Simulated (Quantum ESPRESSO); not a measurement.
# LiLuO2 (R-3m): the O K absorption edge

What does one-electron theory with a core hole give for the O K edge of LiLuO2 (R-3m)?

Program: Quantum ESPRESSO 7.5. Level of theory: X-ray absorption near-edge structure, plane-wave PAW LDA, one-electron final states by a Lanczos continued fraction, without spin-orbit coupling. Results are calculated unless marked as measured.

## Step 1: Starting point

Symmetry: R-3m, No. 166, trigonal system. Conventional cell: a = 3.274 Å, b = 3.274 Å, c = 15.098 Å, α = 90.00°, β = 90.00°, γ = 120.00°. Nearest to Lu lie 6 O at 2.22 Å. Nearest to O lie 3 Lu at 2.22 Å and 3 Li at 2.32 Å. Li has 6 O at 2.32 Å nearest. Farther neighbours and most contacts between anions are not listed.

Coordinates:

```cif
data_structure
_symmetry_space_group_name_H-M 'P 1'
_symmetry_Int_Tables_number 1
_cell_length_a 5.3758
_cell_length_b 5.3758
_cell_length_c 5.3758
_cell_angle_alpha 35.456
_cell_angle_beta 35.456
_cell_angle_gamma 35.456
_cell_volume 46.71
loop_
_atom_site_label
_atom_site_type_symbol
_atom_site_fract_x
_atom_site_fract_y
_atom_site_fract_z
_atom_site_occupancy
Lu1 Lu 0.50000 0.50000 0.50000 1
O2 O 0.75611 0.75611 0.75611 1
O3 O 0.24389 0.24389 0.24389 1
Li4 Li 0.00000 0.00000 0.00000 1
```

## Step 2: Ground state of the crystal

A plain self-consistent run shows whether there is a gap, which decides the set-up of the core-hole run.

Input file scf.in:

```
&control
   calculation='scf', prefix='x', pseudo_dir='../pp', outdir='tmp', tprnfor=.true.
/
&system
   ibrav=0, nat=4, ntyp=4, nbnd=17
   ecutwfc=50, ecutrho=380
   occupations='smearing', smearing='mv', degauss=0.015
/
&electrons
   conv_thr=4.0e-08, electron_maxstep=120
   mixing_beta=0.5
/
ATOMIC_SPECIES
Lu 1.0 Lu.lda-spdn-kjpaw.UPF
O3 1.0 O.lda-n-kjpaw.UPF
O 1.0 O.lda-n-kjpaw.UPF
Li 1.0 Li.lda-sl-kjpaw.UPF
CELL_PARAMETERS angstrom
  1.63691783 0.94507495 5.03252647
  -1.63691783 0.94507495 5.03252647
  0.00000000 -1.89014990 5.03252647
ATOMIC_POSITIONS crystal
Lu   0.50000000 0.50000000 0.50000000
O3   0.75611300 0.75611300 0.75611300
O    0.24388700 0.24388700 0.24388700
Li   0.00000000 0.00000000 0.00000000
K_POINTS automatic
10 10 10 0 0 0
```

Input file Lu.lda-spdn-kjpaw.ld1.in:

```
&input
   title='Lu', zed=71., rel=1, iswitch=3, dft='PZ',
   config='[Xe] 4f14.0 5d1.0 6s1.5 6p0.5'
/
&inputp
   file_pseudopw='Lu.lda-spdn-kjpaw.UPF', author='',
   lpaw=.true.,
   pseudotype=3,
   lloc=-1,
   rcloc=1.8,
   which_augfun='PSQ',
   rmatch_augfun_nc=.true.,
   nlcc=.true.,
   new_core_ps=.true.,
   rcore=1.1,
   tm=.true.,
   lgipaw_reconstruction=.true., use_paw_as_gipaw=.true.
/
6
5S  1  0  2.00  0.00  1.10  1.40  0.0
6S  2  0  1.50  0.00  1.10  1.40  0.0
5P  2  1  6.00  0.00  1.10  1.50  0.0
6P  3  1  0.50  0.00  1.10  1.50  0.0
5D  3  2  1.00  0.00  1.10  2.00  0.0
5D  3  2  0.00  2.00  1.10  2.00  0.0
```

Input file O.lda-n-kjpaw.ld1.in:

```
&input
   title='O', zed=8., rel=1, iswitch=3, dft='PZ',
   config='[He] 2s2 2p4'
/
&inputp
   file_pseudopw='O.lda-n-kjpaw.UPF', author='',
   lpaw=.true.,
   pseudotype=3,
   lloc=-1,
   rcloc=1.1,
   which_augfun='PSQ',
   rmatch_augfun_nc=.true.,
   nlcc=.true.,
   new_core_ps=.true.,
   rcore=0.7,
   tm=.true.,
   lgipaw_reconstruction=.true., use_paw_as_gipaw=.true.
/
4
2S  1  0  2.00  0.00  1.00  1.30  0.0
2S  1  0  0.00  1.00  1.00  1.30  0.0
2P  2  1  4.00  0.00  0.90  1.35  0.0
2P  2  1  0.00  0.05  0.90  1.35  0.0
```

Input file Li.lda-sl-kjpaw.ld1.in:

```
&input
   title='Li', zed=3., rel=1, iswitch=3, dft='PZ',
   config='[He] 2s1 2p0'
/
&inputp
   file_pseudopw='Li.lda-sl-kjpaw.UPF', author='',
   lpaw=.true.,
   pseudotype=3,
   lloc=-1,
   rcloc=1.0,
   which_augfun='PSQ',
   rmatch_augfun_nc=.true.,
   tm=.true.,
   lgipaw_reconstruction=.true., use_paw_as_gipaw=.true.
/
4
1S  1  0  2.00  0.00  0.80  1.55  0.0
2S  2  0  1.00  0.00  0.80  1.55  0.0
2P  2  1  0.00  0.00  0.85  2.00  0.0
2P  2  1  0.00  1.00  0.85  2.00  0.0
```

Started as:

```bash
$ OMP_NUM_THREADS=1 mpirun --oversubscribe --bind-to none -np 4 pw.x -nk 4 -in scf.in > scf.out
```

The log of the run:

```text
     [... banner and references ...]
using ibrav=0 with symmetry is DISCOURAGED, use correct ibrav instead

     G-vector sticks info
     --------------------

     Using Slab Decomposition

     bravais-lattice index     =            0
     lattice parameter (alat)  =      10.1587  a.u.
     unit-cell volume          =     315.2296 (a.u.)^3
     number of atoms/cell      =            4
     number of atomic types    =            4
     number of electrons       =        26.00
     number of Kohn-Sham states=           17
     kinetic-energy cutoff     =      50.0000  Ry
     charge density cutoff     =     380.0000  Ry
     scf convergence threshold =      4.0E-08
     mixing beta               =       0.5000
     number of iterations used =            8  plain     mixing
     Exchange-correlation= SLA  PZ   NOGX NOGC
                           (   1   1   0   0   0   0   0)

     celldm(1)=  10.158748  celldm(2)=   0.000000  celldm(3)=   0.000000
     celldm(4)=   0.000000  celldm(5)=   0.000000  celldm(6)=   0.000000

     crystal axes: (cart. coord. in units of alat)
               a(1) = (   0.304499   0.175802   0.936148 )
               a(2) = (  -0.304499   0.175802   0.936148 )
               a(3) = (   0.000000  -0.351605   0.936148 )

     reciprocal axes: (cart. coord. in units 2 pi/alat)
               b(1) = (  1.642043  0.948034  0.356069 )
               b(2) = ( -1.642043  0.948034  0.356069 )
               b(3) = ( -0.000000 -1.896068  0.356069 )

     PseudoPot. #1 for Lu:     Pseudo is Projector augmented-wave + core cor, Zval = 11.0

     ../pp/O.lda-n-kjpaw.UPF
     Pseudo is Projector augmented-wave + core cor, Zval =  6.0
     Shape of augmentation charge: PSQ
     Using radial grid of 1095 points,  4 beta functions with:
                l(1) =   0
                l(2) =   0
                l(3) =   1
                l(4) =   1
     Q(r) pseudized with 0 coefficients

     ../pp/O.lda-n-kjpaw.UPF
     Pseudo is Projector augmented-wave + core cor, Zval =  6.0
     Shape of augmentation charge: PSQ
     Using radial grid of 1095 points,  4 beta functions with:
                l(1) =   0
                l(2) =   0
                l(3) =   1
                l(4) =   1
     Q(r) pseudized with 0 coefficients

     PseudoPot. #4 for Li:     Pseudo is Projector augmented-wave, Zval =  3.0

     atomic species   valence    mass     pseudopotential
     Lu               11.00     1.00000     Lu( 1.00)
     O3                6.00     1.00000     O ( 1.00)
     O                 6.00     1.00000     O ( 1.00)
     Li                3.00     1.00000     Li( 1.00)

      6 Sym. Ops. (no inversion) found

   Cartesian axes

     site n.     atom                  positions (alat units)
         1        Lu     tau(   1) = (   0.0000000   0.0000000   1.4042227  )
         2        O3     tau(   2) = (   0.0000000   0.0000000   2.1235021  )
         3        O      tau(   3) = (  -0.0000000  -0.0000000   0.6849433  )
         4        Li     tau(   4) = (   0.0000000   0.0000000   0.0000000  )

     number of k points=   116  Marzari-Vanderbilt smearing, width (Ry)=  0.0150

     Number of k-points >= 100: set verbosity='high' to print them.

     Dense  grid:    39515 G-vectors     FFT dimensions: (  64,  64,  64)

     Smooth grid:    14983 G-vectors     FFT dimensions: (  45,  45,  45)

     Initial potential from superposition of free atoms

     starting charge      25.9813, renormalised to      26.0000
     Starting wfcs are   26 randomized atomic wfcs
     Checking if some PAW data can be deallocated...

     per-process dynamical memory:    63.2 Mb

     Self-consistent Calculation

     iteration #  1     ecut=    50.00 Ry     beta= 0.50
     Davidson diagonalization with overlap
     ethr =  1.00E-02,  avg # of iterations =  2.2

     total energy              =    -746.27748185 Ry
     estimated scf accuracy    <       0.94170327 Ry

     iteration #  2     ecut=    50.00 Ry     beta= 0.50
     Davidson diagonalization with overlap
     ethr =  3.62E-03,  avg # of iterations =  2.6

     total energy              =    -746.63927472 Ry
     estimated scf accuracy    <       0.30574743 Ry

     iteration #  3     ecut=    50.00 Ry     beta= 0.50
     Davidson diagonalization with overlap
     ethr =  1.18E-03,  avg # of iterations =  2.0

     total energy              =    -746.69177101 Ry
     estimated scf accuracy    <       0.01825873 Ry

     iteration #  4     ecut=    50.00 Ry     beta= 0.50
     Davidson diagonalization with overlap
     ethr =  7.02E-05,  avg # of iterations = 11.2

     total energy              =    -746.72517896 Ry
     estimated scf accuracy    <       0.00433759 Ry

     iteration #  5     ecut=    50.00 Ry     beta= 0.50
     Davidson diagonalization with overlap
     c_bands:  4 eigenvalues not converged
     c_bands:  1 eigenvalues not converged
     c_bands:  1 eigenvalues not converged
     ethr =  1.67E-05,  avg # of iterations = 12.7

     total energy              =    -746.73207418 Ry
     estimated scf accuracy    <       0.00013612 Ry

[...]
c_bands:  3 eigenvalues not converged
     c_bands:  3 eigenvalues not converged
[...]
c_bands:  4 eigenvalues not converged
     c_bands:  2 eigenvalues not converged
[...]
c_bands:  4 eigenvalues not converged
[...]
total energy              =    -746.73456584 Ry
[...]
iteration # 12     ecut=    50.00 Ry     beta= 0.50
     Davidson diagonalization with overlap
     ethr =  3.08E-10,  avg # of iterations =  7.4

     total energy              =    -746.73456584 Ry
     estimated scf accuracy    <       0.00000024 Ry

     iteration # 13     ecut=    50.00 Ry     beta= 0.50
     Davidson diagonalization with overlap
     ethr =  3.08E-10,  avg # of iterations =  2.1

     total energy              =    -746.73456583 Ry
     estimated scf accuracy    <       0.00000009 Ry

     iteration # 14     ecut=    50.00 Ry     beta= 0.50
     Davidson diagonalization with overlap
     ethr =  3.08E-10,  avg # of iterations =  2.0

     End of self-consistent calculation

     Number of k-points >= 100: set verbosity='high' to print the bands.

     the Fermi energy is     8.5635 ev

!    total energy              =    -746.73456582 Ry
     total all-electron energy =    -29424.110364 Ry
     estimated scf accuracy    <       0.00000002 Ry
     smearing contrib. (-TS)   =       0.00000000 Ry
     internal energy E=F+TS    =    -746.73456582 Ry

     The total energy is F=E-TS. E is the sum of the following terms:
     one-electron contribution =     -47.62876077 Ry
     hartree contribution      =      36.78414403 Ry
     xc contribution           =     -74.19220097 Ry
     ewald contribution        =    -117.11943604 Ry
     one-center paw contrib.   =    -544.57831207 Ry

     convergence has been achieved in  14 iterations

     Forces acting on atoms (cartesian axes, Ry/au):

     atom    1 type  1   force =     0.00000000   -0.00000000    0.00001256
     atom    2 type  2   force =     0.00000000    0.00000000    0.03006618
     atom    3 type  3   force =    -0.00000000    0.00000000   -0.03005545
     atom    4 type  4   force =     0.00000000    0.00000000   -0.00002329

     Total force =     0.042512     Total SCF correction =     0.000314

     XML data file, charge density, pseudopotentials, collected wavefunctions

=------------------------------------------------------------------------------=
   JOB DONE.
=------------------------------------------------------------------------------=
```

The job ended after 51 s (4 MPI ranks of AMD EPYC 9R45, shared host; peak memory 0.12 GiB; 3.4 min of CPU time).

Absorbing atoms carry a label of their own (element plus a letter or digit), as the spectrum program needs them as separate species.

The mesh shows a gap of 4.70 eV, so the hole is first treated in a charged cell, without the excited electron.

## Step 3: Spectrum without a core hole, O atom 2

This cheap baseline ignores the attraction of the hole: it shows the absorber's empty states as they are in the ground state.

The absorber has 3 Lu at 2.22 Å and 3 Li at 2.32 Å (distorted octahedral, site symmetry 3m).

Input file xspectra.in:

```
&input_xspectra
   calculation='xanes_dipole', edge='K'
   prefix='x', outdir='tmp', xiabs=2, xe0=8.9521
   xonly_plot=.false., x_save_file='xanes.sav'
   xniter=3000, xcheck_conv=20, xerror=0.005
   xcoordcrys=.false., xepsilon(1)=1, xepsilon(2)=0, xepsilon(3)=0
/
&plot
   xnepoint=413, xemin=-10, xemax=45, terminator=.true., cut_occ_states=.true.
   xgamma=0.4
/
&pseudos
   filecore='../O.wfc'
/
&cut_occ
   cut_desmooth=0.1, cut_stepl=0.05, cut_stepu=0.05, cut_ierror=1e-5
/
8 8 8 0 0 0
```

Started as:

```bash
$ OMP_NUM_THREADS=1 mpirun --oversubscribe --bind-to none -np 4 xspectra.x -nk 4 -in xspectra.in > xspectra.out
```

The log of the run:

```text
     [... banner and references ...]
Reading input_file

     calculation: xanes_dipole

     xepsilon  [cartesian coordinates]:   1.000000   0.000000   0.000000

     xonly_plot: FALSE
        => complete calculation: Lanczos + spectrum plot

     filecore (core-wavefunction file): ../O.wfc

     main plot parameters:
        cut_occ_states: TRUE
        gamma_mode:  constant
        -> using xgamma [eV]:  0.40
        xemin [eV]: -10.00
        xemax [eV]:  45.00
        xnepoint:  413
        xe0 [eV]:   8.952100 (energy zero read in input file)

[...]
Results of STEP 1 successfully written in x_save_file
     x_save_file name:
     ->  xanes.sav
     x_save_file version:  2

     ... End STEP 1 ...

     ... Begin STEP 2 ...

     The spectrum is calculated using the following parameters:
        xe0 [eV]:    8.9521
        the occupied states are elimintate from the spectrum
        xemin [eV]: -10.00
        xemax [eV]:  45.00
        xnepoint:  413
        constant broadening parameter [eV]:    0.400
        Core level energy [eV]:  -543.1
         (from electron binding energy of neutral atoms in X-ray data booklet)

     Cross-section successfully written in xanes.dat

     ... End STEP 2 ...

                                END JOB XSpectra
```

Elapsed: 70 s, on 4 MPI ranks; peak memory 0.11 GiB.

The O K spectrum, O atom 2, no core hole (energy from the lowest empty level; intensity scaled to a mean of 1 over the first 20 eV; the points at xe0, where the cut of filled states can leave a spike, are interpolated; polarised curves are means over the symmetry-equivalent atoms):

```tsv
E (eV)	isotropic	ε ⊥ c	ε ∥ c
-2.00	0.07	0.06	0.08
-1.25	0.10	0.09	0.12
-0.50	0.18	0.15	0.23
0.25	0.51	0.39	0.76
1.00	1.02	0.89	1.27
1.75	1.23	1.19	1.32
2.50	1.70	1.66	1.79
3.25	1.80	1.80	1.82
4.00	1.18	1.22	1.10
4.75	0.94	0.99	0.85
5.50	0.89	0.98	0.71
6.25	1.45	1.63	1.09
7.00	2.03	2.12	1.85
7.75	2.03	2.12	1.84
8.50	2.33	2.35	2.28
9.25	2.12	2.12	2.13
10.00	1.35	1.35	1.35
10.75	0.85	0.75	1.04
11.50	0.68	0.50	1.04
12.25	0.47	0.38	0.64
13.00	0.41	0.38	0.49
13.75	0.45	0.46	0.41
14.50	0.46	0.52	0.34
15.25	0.40	0.44	0.32
16.00	0.43	0.41	0.48
16.75	0.36	0.34	0.40
17.50	0.35	0.38	0.30
18.25	0.44	0.51	0.30
19.00	0.46	0.53	0.33
19.75	0.51	0.55	0.42
20.50	0.60	0.60	0.59
21.25	0.78	0.76	0.81
22.00	0.81	0.81	0.81
22.75	0.70	0.71	0.69
23.50	0.76	0.70	0.90
24.25	0.87	0.89	0.85
25.00	0.99	1.11	0.75
25.75	1.67	2.05	0.90
26.50	1.33	1.34	1.33
27.25	0.92	0.83	1.10
28.00	0.90	0.68	1.34
28.75	0.71	0.64	0.84
29.50	0.57	0.53	0.64
30.25	0.60	0.51	0.79
31.00	0.46	0.41	0.56
31.75	0.38	0.36	0.41
```

Main maxima below 24 eV (height): 3.0 eV (1.96), 7.4 eV (2.23), 8.6 eV (2.37), 14.1 eV (0.50) and 22.0 eV (0.81). A K edge sees empty p states on the absorber.

## Step 4: Another broadening

The final state's lifetime shortens with energy, so measured features broaden above the edge; the saved Lanczos coefficients are redrawn with a width that grows.

Input file xspectra_plot.in:

```
&input_xspectra
   calculation='xanes_dipole', edge='K'
   prefix='x', outdir='tmp', xiabs=2, xe0=8.9521
   xonly_plot=.true., x_save_file='xanes.sav'
   xniter=3000, xcheck_conv=20, xerror=0.005
   xcoordcrys=.false., xepsilon(1)=1, xepsilon(2)=0, xepsilon(3)=0
/
&plot
   xnepoint=413, xemin=-10, xemax=45, terminator=.true., cut_occ_states=.true.
   gamma_mode='variable', gamma_energy(1)=4, gamma_energy(2)=25, gamma_value(1)=0.3, gamma_value(2)=2.5
/
&pseudos
   filecore='../O.wfc'
/
&cut_occ
   cut_desmooth=0.1, cut_stepl=0.05, cut_stepu=0.05, cut_ierror=1e-5
/
8 8 8 0 0 0
```

Started as:

```bash
$ OMP_NUM_THREADS=1 xspectra.x -in xspectra_plot.in > xspectra_plot.out
```

The log of the run:

```text
     [... banner and references ...]
Reading input_file
     -------------------------------------------------------------------------

     calculation: xanes_dipole

     xonly_plot: TRUE
        => only the spectrum plot

     main plot parameters:
        cut_occ_states: TRUE
        gamma_mode:  variable
        -> first, constant up to point ( 4.00, 0.30) [eV]
        -> then, linear up to point (25.00, 2.50) [eV]
        -> finally, constant up to xemax
        xemin [eV]: -10.00
        xemax [eV]:  45.00
        xnepoint:  413
[...]
xemin [eV]: -10.00
        xemax [eV]:  45.00
        xnepoint:  413
        energy-dependent broadening parameter:
         -> first, constant up to point ( 4.00, 0.30) [eV]
         -> then, linear up to point (25.00, 2.50) [eV]
         -> finally, constant up to xemax
        Core level energy [eV]:  -543.1
         (from electron binding energy of neutral atoms in X-ray data booklet)

     Cross-section successfully written in xanes.dat

     -------------------------------------------------------------------------
                                END JOB XSpectra
     -------------------------------------------------------------------------
[key lines of the parts left out:]
Fermi level [eV]:   6.6045
```

Wall time 8.2 s (1 MPI rank); peak memory 0.07 GiB.

With a Lorentzian half width 0.3 eV up to 4 eV, rising linearly to 2.5 eV at 25 eV (counted from xe0, 2.3 eV below the zero used here), the maxima are 2.9 eV (1.89) and 8.3 eV (1.83).

## Step 5: Supercell without a hole, the energy reference

The photon energy needs a difference of total energies, so the cell and mesh of the coming hole run are first run without a hole.

Input file scf.in:

```
&control
   calculation='scf', prefix='x', pseudo_dir='../pp', outdir='tmp', tprnfor=.true.
/
&system
   ibrav=0, nat=16, ntyp=3, nbnd=56
   ecutwfc=50, ecutrho=380
   occupations='fixed'
/
&electrons
   conv_thr=1.6e-07, electron_maxstep=120
   mixing_beta=0.5
/
ATOMIC_SPECIES
Lu 1.0 Lu.lda-spdn-kjpaw.UPF
O 1.0 O.lda-n-kjpaw.UPF
Li 1.0 Li.lda-sl-kjpaw.UPF
CELL_PARAMETERS angstrom
  0.00000000 3.78029980 5.03252647
  -3.27383566 1.89014990 -5.03252647
  -3.27383566 -1.89014990 5.03252647
ATOMIC_POSITIONS crystal
Lu   0.50000000 0.50000000 0.50000000
Lu   0.00000000 0.50000000 0.00000000
Lu   0.50000000 0.00000000 0.00000000
Lu   0.00000000 0.00000000 0.50000000
O    0.75611300 0.24388700 0.75611300
O    0.25611300 0.24388700 0.25611300
O    0.75611300 0.74388700 0.25611300
O    0.25611300 0.74388700 0.75611300
O    0.24388700 0.75611300 0.24388700
O    0.74388700 0.75611300 0.74388700
O    0.24388700 0.25611300 0.74388700
O    0.74388700 0.25611300 0.24388700
Li   0.00000000 0.00000000 0.00000000
Li   0.50000000 0.00000000 0.50000000
Li   0.00000000 0.50000000 0.50000000
Li   0.50000000 0.50000000 0.00000000
K_POINTS automatic
4 4 4 0 0 0
```

Started as:

```bash
$ OMP_NUM_THREADS=1 mpirun --oversubscribe --bind-to none -np 4 pw.x -nk 4 -in scf.in > scf.out
```

The log of the run:

```text
     [... banner and references ...]
[banner, memory and clock lines left out]
Found identity + (  0.5000 -0.0000  0.5000) symmetry
     This is a supercell, fractional translations are disabled
     using ibrav=0 with symmetry is DISCOURAGED, use correct ibrav instead

     G-vector sticks info

     bravais-lattice index     =            0
     lattice parameter (alat)  =      11.8943  a.u.
     unit-cell volume          =    1260.9186 (a.u.)^3
     number of atoms/cell      =           16
[...]
Forces acting on atoms (cartesian axes, Ry/au):

     atom    1 type  1   force =    -0.00000000    0.00000000    0.00000000
     atom    2 type  1   force =    -0.00000000    0.00000000   -0.00000000
     atom    3 type  1   force =    -0.00000000   -0.00000000    0.00000000
[...]
atom   15 type  3   force =     0.00000000   -0.00000000    0.00000000
     atom   16 type  3   force =     0.00000000   -0.00000000   -0.00000000

     Total force =     0.085027     Total SCF correction =     0.000397

     XML data file, charge density, pseudopotentials, collected wavefunctions
[key lines of the parts left out:]
!    total energy              =   -2986.93826151 Ry
convergence has been achieved in  15 iterations
```

Wall time 77 s (4 MPI ranks); peak memory 0.32 GiB; 5.1 min of CPU time.

Reference energy: -1601341.664 eV with the cores included.

(Continued in part 2 of 4.)

[Banner, clock and machine lines of the logs are left out without a mark of their own.]

[Logs are printed without paths, hosts, clocks, repeated set-up lines and the standing remarks that a program may print on its own settings, such as how far it seeks lower states.]

[Hosts, paths, dates, database ids (printed as entryN), source tags and the programs' standing remarks are cut or masked in the printed files.]

[Lists of maxima count a maximum above −3 eV only where it reaches 4 % of the highest in the window and stands out from its surroundings by 2 % of it (1.5 % where it reaches 55 %); shoulders and weaker maxima are passed over, and of the rest the first, up to two pre-edge ones and the few strongest are named.]
